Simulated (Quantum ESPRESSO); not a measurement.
# CaS (Oldhamite): modes at Γ and the response to a field, part 2 of 2

Aim: the zone-centre modes of CaS (Oldhamite).

Quantum ESPRESSO 7.5; DFT LDA, scalar-relativistic, plane waves, PseudoDojo norm-conserving pseudopotentials.

So far. Step 2 (A probe with smearing): A gap of 2.1 eV opens on this mesh, so the crystal is taken as an insulator; the start stands at -3.9 GPa. Step 4 (Self-consistent run for the response): The cell stands at -0.0030 GPa, close enough for phonons. The relaxed cell has a = 5.562 Å (conventional setting).

The database entry behind the starting cell differs from later determinations by our own check (0.1 to 0.3 % short, probably kX units), so it need not match the best structure at ambient conditions.

**5. Zone-centre response**

At q = 0 one unit cell holds all displacements; symmetry groups them into irreducible representations that are solved one by one. The response to a field gives ε∞ and the Born charges, which polar modes need.

Input file ph.in:

```
phonons
&INPUTPH
  prefix = 'x'
  outdir = './tmp'
  fildyn = 'g.dyn'
  tr2_ph = 1.0d-18
  epsil  = .true.
/
0.000000000000 0.000000000000 0.000000000000
```

Started as:

```sh
$ OMP_NUM_THREADS=1 mpirun -n 4 ph.x -nk 4 -in ph.in > ph.out
```

Log:

```text
[banners, grids, parts of the stress and lines that vanish by symmetry left out]
[banner, memory and clock lines left out]
Program PHONON v.7.5

     ./tmp/x.save/

     IMPORTANT: XC functional enforced from input :
     Exchange-correlation= PW
                           (   1   4   0   0   0   0   0)
     Any further DFT definition will be discarded
     Please, verify this is what you really want

     G-vector sticks info

     Reading collected, re-writing distributed wavefunctions in ./tmp/

     Number and degeneracy of irreps per q-point
       N         xq(1)         xq(2)         xq(3)   N irreps
       1   0.000000000   0.000000000   0.000000000       2
        3   3

     Calculation of q =    0.0000000   0.0000000   0.0000000

     phonons

     bravais-lattice index     =            0
     lattice parameter (alat)  =       7.4324  a.u.
     unit-cell volume          =     290.3197 (a.u.)^3
     number of atoms/cell      =            2
     number of atomic types    =            2
     kinetic-energy cut-off    =      72.0000  Ry
     charge density cut-off    =     288.0000  Ry
     convergence threshold     =      1.0E-18
     beta                      =       0.7000
     number of iterations used =            4
     Exchange-correlation= PW
                           (   1   4   0   0   0   0   0)

     celldm(1)=    7.43242  celldm(2)=    0.00000  celldm(3)=    0.00000
     celldm(4)=    0.00000  celldm(5)=    0.00000  celldm(6)=    0.00000

     crystal axes: (cart. coord. in units of alat)
               a(1) = (  0.0000  0.7071  0.7071 )
               a(2) = (  0.7071  0.0000  0.7071 )
               a(3) = (  0.7071  0.7071  0.0000 )

     reciprocal axes: (cart. coord. in units 2 pi/alat)
               b(1) = ( -0.7071  0.7071  0.7071 )
               b(2) = (  0.7071 -0.7071  0.7071 )
               b(3) = (  0.7071  0.7071 -0.7071 )

     Atoms inside the unit cell:

     Cartesian axes

     site n.  atom      mass           positions (alat units)
        1  Ca     40.0780   tau(    1) = (    0.00000    0.00000    0.00000  )
        2  S      32.0600   tau(    2) = (    0.70711    0.70711    0.70711  )

     Computing dynamical matrix for
                    q = (   0.0000000   0.0000000   0.0000000 )

     49 Sym.Ops. (with q -> -q+G )

     G cutoff =  402.9895  (  23973 G-vectors)     FFT grid: ( 45, 45, 45)
     number of k points=    29
                       cart. coord. in units 2pi/alat
        k(    1) = (   0.0000000   0.0000000   0.0000000), wk =   0.0039062
        k(    2) = (   0.0883883   0.0883883  -0.0883883), wk =   0.0312500
        k(    3) = (   0.1767767   0.1767767  -0.1767767), wk =   0.0312500
        [... further k-points left out ...]

     PseudoPot. # 1 for Ca read from file:
     ./pseudo/Ca.upf
     Pseudo is Norm-conserving + core correction, Zval = 10.0
     Using radial grid of 1724 points,  6 beta functions with:
                l(1) =   0
                l(2) =   0
                l(3) =   1
                l(4) =   1
                l(5) =   2
                l(6) =   2

     PseudoPot. # 2 for S  read from file:
     ./pseudo/S.upf
     Pseudo is Norm-conserving + core correction, Zval =  6.0
     Using radial grid of 1132 points,  6 beta functions with:
                l(1) =   0
                l(2) =   0
                l(3) =   1
                l(4) =   1
                l(5) =   2
                l(6) =   2

     Mode symmetry, O_h (m-3m)  point group:

     Electric field:
     Dielectric constant
     Born effective charges as d Force / d E

     Atomic displacements:
     There are    2 irreducible representations

     Representation     1      3 modes -  To be done

     Representation     2      3 modes -  To be done

     Alpha used in Ewald sum =   2.8000

     Electric Fields Calculation

      iter #   1   av.it.:   8.0
      thresh= 1.000E-02 alpha_mix =  0.700 |ddv_scf|^2 =  1.722E-07

      iter #   2   av.it.:  14.2
      thresh= 4.149E-05 alpha_mix =  0.700 |ddv_scf|^2 =  2.270E-08

      iter #   3   av.it.:  13.6
      thresh= 1.507E-05 alpha_mix =  0.700 |ddv_scf|^2 =  1.781E-10

      iter #   4   av.it.:  14.4
      thresh= 1.335E-06 alpha_mix =  0.700 |ddv_scf|^2 =  1.530E-11

      iter #   5   av.it.:  14.3
      thresh= 3.911E-07 alpha_mix =  0.700 |ddv_scf|^2 =  2.227E-13

      iter #   6   av.it.:  13.8
      thresh= 4.719E-08 alpha_mix =  0.700 |ddv_scf|^2 =  7.471E-16

      iter #   7   av.it.:  14.0
      thresh= 2.733E-09 alpha_mix =  0.700 |ddv_scf|^2 =  3.293E-17

      iter #   8   av.it.:  14.1
      thresh= 5.739E-10 alpha_mix =  0.700 |ddv_scf|^2 =  4.191E-20

     End of electric fields calculation

          Dielectric constant in cartesian axis

          (       5.424893844      -0.000000000      -0.000000000 )
          (      -0.000000000       5.424893844       0.000000000 )
          (      -0.000000000       0.000000000       5.424893844 )

          Effective charges (d Force / dE) in cartesian axis without acoustic sum rule applied (asr)

           atom    1  Ca    Mean Z*:        2.35704
      Ex  (        2.35704        0.00000       -0.00000 )
      Ey  (        0.00000        2.35704       -0.00000 )
      Ez  (       -0.00000       -0.00000        2.35704 )
           atom    2  S     Mean Z*:       -2.36082
      Ex  (       -2.36082       -0.00000        0.00000 )
      Ey  (        0.00000       -2.36082        0.00000 )
      Ez  (        0.00000        0.00000       -2.36082 )

          Effective charges Sum: Mean:       -0.00378
             -0.00378        0.00000       -0.00000
              0.00000       -0.00378        0.00000
             -0.00000       -0.00000       -0.00378

          Effective charges (d Force / dE) in cartesian axis with asr applied:
           atom    1  Ca    Mean Z*:        2.35893
      E*x (        2.35893        0.00000       -0.00000 )
      E*y (       -0.00000        2.35893       -0.00000 )
      E*z (       -0.00000       -0.00000        2.35893 )
           atom    2  S     Mean Z*:       -2.35893
      E*x (       -2.35893       -0.00000        0.00000 )
      E*y (        0.00000       -2.35893        0.00000 )
      E*z (        0.00000        0.00000       -2.35893 )

     Representation #   1 modes #   1   2   3

     Self-consistent Calculation

      iter #   1   av.it.:   7.0
      thresh= 1.000E-02 alpha_mix =  0.700 |ddv_scf|^2 =  1.345E-07

      iter #   2   av.it.:  14.2
      thresh= 3.667E-05 alpha_mix =  0.700 |ddv_scf|^2 =  2.146E-08

      iter #   3   av.it.:  14.2
      thresh= 1.465E-05 alpha_mix =  0.700 |ddv_scf|^2 =  2.128E-10

      iter #   4   av.it.:  14.4
      thresh= 1.459E-06 alpha_mix =  0.700 |ddv_scf|^2 =  1.114E-11

      iter #   5   av.it.:  14.4
      thresh= 3.337E-07 alpha_mix =  0.700 |ddv_scf|^2 =  1.384E-13

      iter #   6   av.it.:  14.2
      thresh= 3.721E-08 alpha_mix =  0.700 |ddv_scf|^2 =  5.574E-16

[...]
End of self-consistent calculation

     Convergence has been achieved

     Representation #   2 modes #   4   5   6

     Self-consistent Calculation

[...]
iter #   2   av.it.:  15.0
      thresh= 9.500E-05 alpha_mix =  0.700 |ddv_scf|^2 =  1.672E-07

      iter #   3   av.it.:  14.7
      thresh= 4.089E-05 alpha_mix =  0.700 |ddv_scf|^2 =  1.143E-09

      iter #   4   av.it.:  14.7
      thresh= 3.381E-06 alpha_mix =  0.700 |ddv_scf|^2 =  4.545E-11

      iter #   5   av.it.:  14.8
      thresh= 6.741E-07 alpha_mix =  0.700 |ddv_scf|^2 =  9.069E-13

      iter #   6   av.it.:  14.6
      thresh= 9.523E-08 alpha_mix =  0.700 |ddv_scf|^2 =  1.370E-15

      iter #   7   av.it.:  14.2
      thresh= 3.701E-09 alpha_mix =  0.700 |ddv_scf|^2 =  5.398E-17

      iter #   8   av.it.:  14.5
      thresh= 7.347E-10 alpha_mix =  0.700 |ddv_scf|^2 =  1.241E-20

     End of self-consistent calculation

     Convergence has been achieved

     Number of q in the star =    1
     List of q in the star:
          1   0.000000000   0.000000000   0.000000000

          Dielectric constant in cartesian axis

          (       5.424893844      -0.000000000      -0.000000000 )
          (      -0.000000000       5.424893844       0.000000000 )
          (      -0.000000000       0.000000000       5.424893844 )

          Effective charges (d Force / dE) in cartesian axis without acoustic sum rule applied (asr)

           atom    1  Ca    Mean Z*:        2.35704
      Ex  (        2.35704        0.00000       -0.00000 )
      Ey  (        0.00000        2.35704       -0.00000 )
      Ez  (       -0.00000       -0.00000        2.35704 )
           atom    2  S     Mean Z*:       -2.36082
      Ex  (       -2.36082       -0.00000        0.00000 )
      Ey  (        0.00000       -2.36082        0.00000 )
      Ez  (        0.00000        0.00000       -2.36082 )

          Effective charges Sum: Mean:       -0.00378
             -0.00378        0.00000       -0.00000
              0.00000       -0.00378        0.00000
             -0.00000       -0.00000       -0.00378

          Effective charges (d Force / dE) in cartesian axis with asr applied:
           atom    1  Ca    Mean Z*:        2.35893
      E*x (        2.35893        0.00000       -0.00000 )
      E*y (       -0.00000        2.35893       -0.00000 )
      E*z (       -0.00000       -0.00000        2.35893 )
           atom    2  S     Mean Z*:       -2.35893
      E*x (       -2.35893       -0.00000        0.00000 )
      E*y (        0.00000       -2.35893        0.00000 )
      E*z (        0.00000        0.00000       -2.35893 )

     Diagonalizing the dynamical matrix

     q = (    0.000000000   0.000000000   0.000000000 )

 **************************************************************************
     freq (    1) =       0.029902 [THz] =       0.997429 [cm-1]
     freq (    2) =       0.029902 [THz] =       0.997429 [cm-1]
     freq (    3) =       0.029902 [THz] =       0.997429 [cm-1]
     freq (    4) =       7.272334 [THz] =     242.578961 [cm-1]
     freq (    5) =       7.272334 [THz] =     242.578961 [cm-1]
     freq (    6) =       7.272334 [THz] =     242.578961 [cm-1]
 **************************************************************************

     Mode symmetry, O_h (m-3m)  point group:

     freq (   1-   3) =          1.0  [cm-1]   --> T_1u G_15  G_4- I
     freq (   4-   6) =        242.6  [cm-1]   --> T_1u G_15  G_4- I
```

Elapsed: 4.3 min, on 4 MPI ranks of AMD EPYC (Zen 3), shared host.

This step gave:

* miss of the charge sum rule: 0.003780 e
* largest acoustic frequency at the zone centre before the sum rule: 1 cm⁻¹
* highest optical zone-centre mode (no LO-TO term): 242.6 cm⁻¹
* lowest optical zone-centre mode: 242.6 cm⁻¹
* mean high-frequency dielectric constant: 5.425
* largest Born charge in size (third of the trace): 2.361 e

Born charge (rows field, columns displacement), before the sum rule (e), principal values of the symmetric part by kind of site:

```csv
atom,atoms with these values,low,middle,high,mean
Ca1,1,2.36,2.36,2.36,2.36
S2,1,-2.36,-2.36,-2.36,-2.36
```

In full for Ca1:

```
2.36 0.00 0.00
0.00 2.36 0.00
0.00 0.00 2.36
```

High-frequency dielectric tensor:

```
5.42 0.00 0.00
0.00 5.42 0.00
0.00 0.00 5.42
```

The acoustic modes at Γ come out as far as 1.0 cm⁻¹ from zero, where they should vanish, a small numerical error; the Born charges miss their sum rule by 0.0038 e, which is good.

**6. Modes with the sum rule**

A rigid shift of the crystal must cost nothing, but grids and finite bases break this; the acoustic sum rule is imposed before the matrix is diagonalised again. With Born charges the intensities follow, and the static dielectric tensor.

Input file dynmat.in:

```
&INPUT
  fildyn = 'g.dyn'
  asr    = 'simple'
  fileig = 'dynmat.eig'
  lperm  = .true.
/
```

Started as:

```sh
$ dynmat.x -in dynmat.in > dynmat.out
```

Log:

```text
[banner, memory and clock lines left out]
Program DYNMAT v.7.5

     Reading Dynamical Matrix from file g.dyn
     ...Force constants read
     ...epsilon and Z* read
     A direction for q was not specified:TO-LO splitting will be absent

     Polarizability (A^3 units)
     multiply by 0.404046 for Clausius-Mossotti correction
        15.148616   -0.000000   -0.000000
        -0.000000   15.148616    0.000000
        -0.000000    0.000000   15.148616

     IR activities are in (D/A)^2/amu units

# mode   [cm-1]    [THz]      IR
    1     -0.00   -0.0000    0.0000
    2     -0.00   -0.0000    0.0000
    3     -0.00   -0.0000    0.0000
    4    242.58    7.2723    7.2076
    5    242.58    7.2723    7.2076
    6    242.58    7.2723    7.2076

Electronic dielectric permittivity tensor (relative, adimensional)
         5.424894   -0.000000   -0.000000
        -0.000000    5.424894    0.000000
        -0.000000    0.000000    5.424894

 ... with zone-center polar mode contributions
        11.497365    0.000000    0.000000
         0.000000   11.497365    0.000000
         0.000000    0.000000   11.497365
```

The job ended after 0.91 s (1 thread).

This step gave:

- mean static dielectric constant: 11.50

Unit eigenvectors of the mass-weighted matrix after the sum rule; no LO-TO term. Modes at Γ, with each element's share of the kinetic energy:

```csv
mode,frequency (cm⁻¹),symmetry,Ca %,S %
1,0.0,acoustic,56,44
2,0.0,acoustic,56,44
3,0.0,acoustic,56,44
4,242.6,T1u,44,56
5,242.6,T1u,44,56
6,242.6,T1u,44,56
```

Displacements in mode 6 (242.6 cm⁻¹), the largest set to 1:
```
Ca1 -0.80  0.00  0.00
S2   1.00  0.00  0.00
```

Degenerate modes summed, no LO-TO term. Lines of the infrared spectrum (strongest = 100):

```csv
position (cm⁻¹),lines merged,label,"IR intensity, relative"
243,3,T1u,100
```

Static dielectric tensor (ions relaxed, fixed cell):

```
11.50  0.00  0.00
 0.00 11.50  0.00
 0.00  0.00 11.50
```

The rule moves no optical mode by more than 0.1 cm⁻¹.

**7. Modes along a direction of q (1 0 0)**

A longitudinal polar mode sets up a macroscopic field that stiffens it; the term hangs on the direction from which q goes to zero.

Input file dynmat.in:

```
&INPUT
  fildyn = 'g.dyn'
  asr    = 'simple'
  fileig = 'dynmat.eig'
  q(1)   = 1.0
  q(2)   = 0.0
  q(3)   = 0.0
/
```

Started as:

```sh
$ dynmat.x -in dynmat.in > dynmat.out
```

Log:

```text
[banner, memory and clock lines left out]
Program DYNMAT v.7.5

     Reading Dynamical Matrix from file g.dyn
     ...Force constants read
     ...epsilon and Z* read

     Polarizability (A^3 units)
     multiply by 0.404046 for Clausius-Mossotti correction
        15.148616   -0.000000   -0.000000
        -0.000000   15.148616    0.000000
        -0.000000    0.000000   15.148616

     IR activities are in (D/A)^2/amu units

# mode   [cm-1]    [THz]      IR
    1     -0.00   -0.0000    0.0000
    2     -0.00   -0.0000    0.0000
    3      0.00    0.0000    0.0000
    4    242.58    7.2723    7.2076
    5    242.58    7.2723    7.2076
    6    353.15   10.5870    7.2076
```

The job ended after 0.89 s (1 thread).

This step gave:

```
highest mode moved by the LO-TO term : 353.1 cm⁻¹
```

Zone-centre frequencies as printed; negative means imaginary. Modes:

```csv
mode,frequency (cm⁻¹)
1,0
2,0
3,0
4,242.6
5,242.6
6,353.1
```

The field moves one mode, from 243 to 353 cm⁻¹; the others stay.

**8. Outcome**

```
space group after relaxation                                           : Fm-3m
volume per atom                                                        : 21.5 Å³
gap on the k-mesh                                                      : 1.97 eV
highest optical zone-centre mode (no LO-TO term)                       : 242.6 cm⁻¹
highest mode moved by the LO-TO term                                   : 353.1 cm⁻¹
mean high-frequency dielectric constant                                : 5.42
largest Born charge in size (third of the trace)                       : 2.36 e
mean static dielectric constant                                        : 11.5
imaginary optical modes at the zone centre (no q mesh in this session) : none
```

At the LDA level the optical modes of CaS (Oldhamite) at the zone centre (no LO-TO term) lie at 243 cm⁻¹. Along the directions run, the highest mode that the macroscopic field moves lies at 353 cm⁻¹. Lattice motion raises the mean dielectric constant from 5.425 to 11.50. The Born charge of S is -2.361 e against a formal charge of -2, somewhat above it. The Lyddane-Sachs-Teller relation holds: (ωLO/ωTO)² is 2.12 and ε₀/ε∞ is 2.12. Left out of this account: PBE with PseudoDojo NC, since it is gradient-corrected and no frozen-mode check or second program bears its response out; PBEsol with PseudoDojo NC, since it is gradient-corrected and no frozen-mode check or second program bears its response out. What is said of the levels holds for those shown. These are harmonic frequencies at zero temperature: anharmonic shifts and linewidths and thermal expansion are left out.

[Host names and launcher messages were left out of these logs when they were recorded.]

[Logs are printed without paths, hosts, clocks, repeated set-up lines and the standing remarks that a program may print on its own settings, such as how far it seeks lower states.]

[Hosts, paths, dates, database ids (printed as entryN), source tags and the programs' standing remarks are cut or masked in the printed files.]
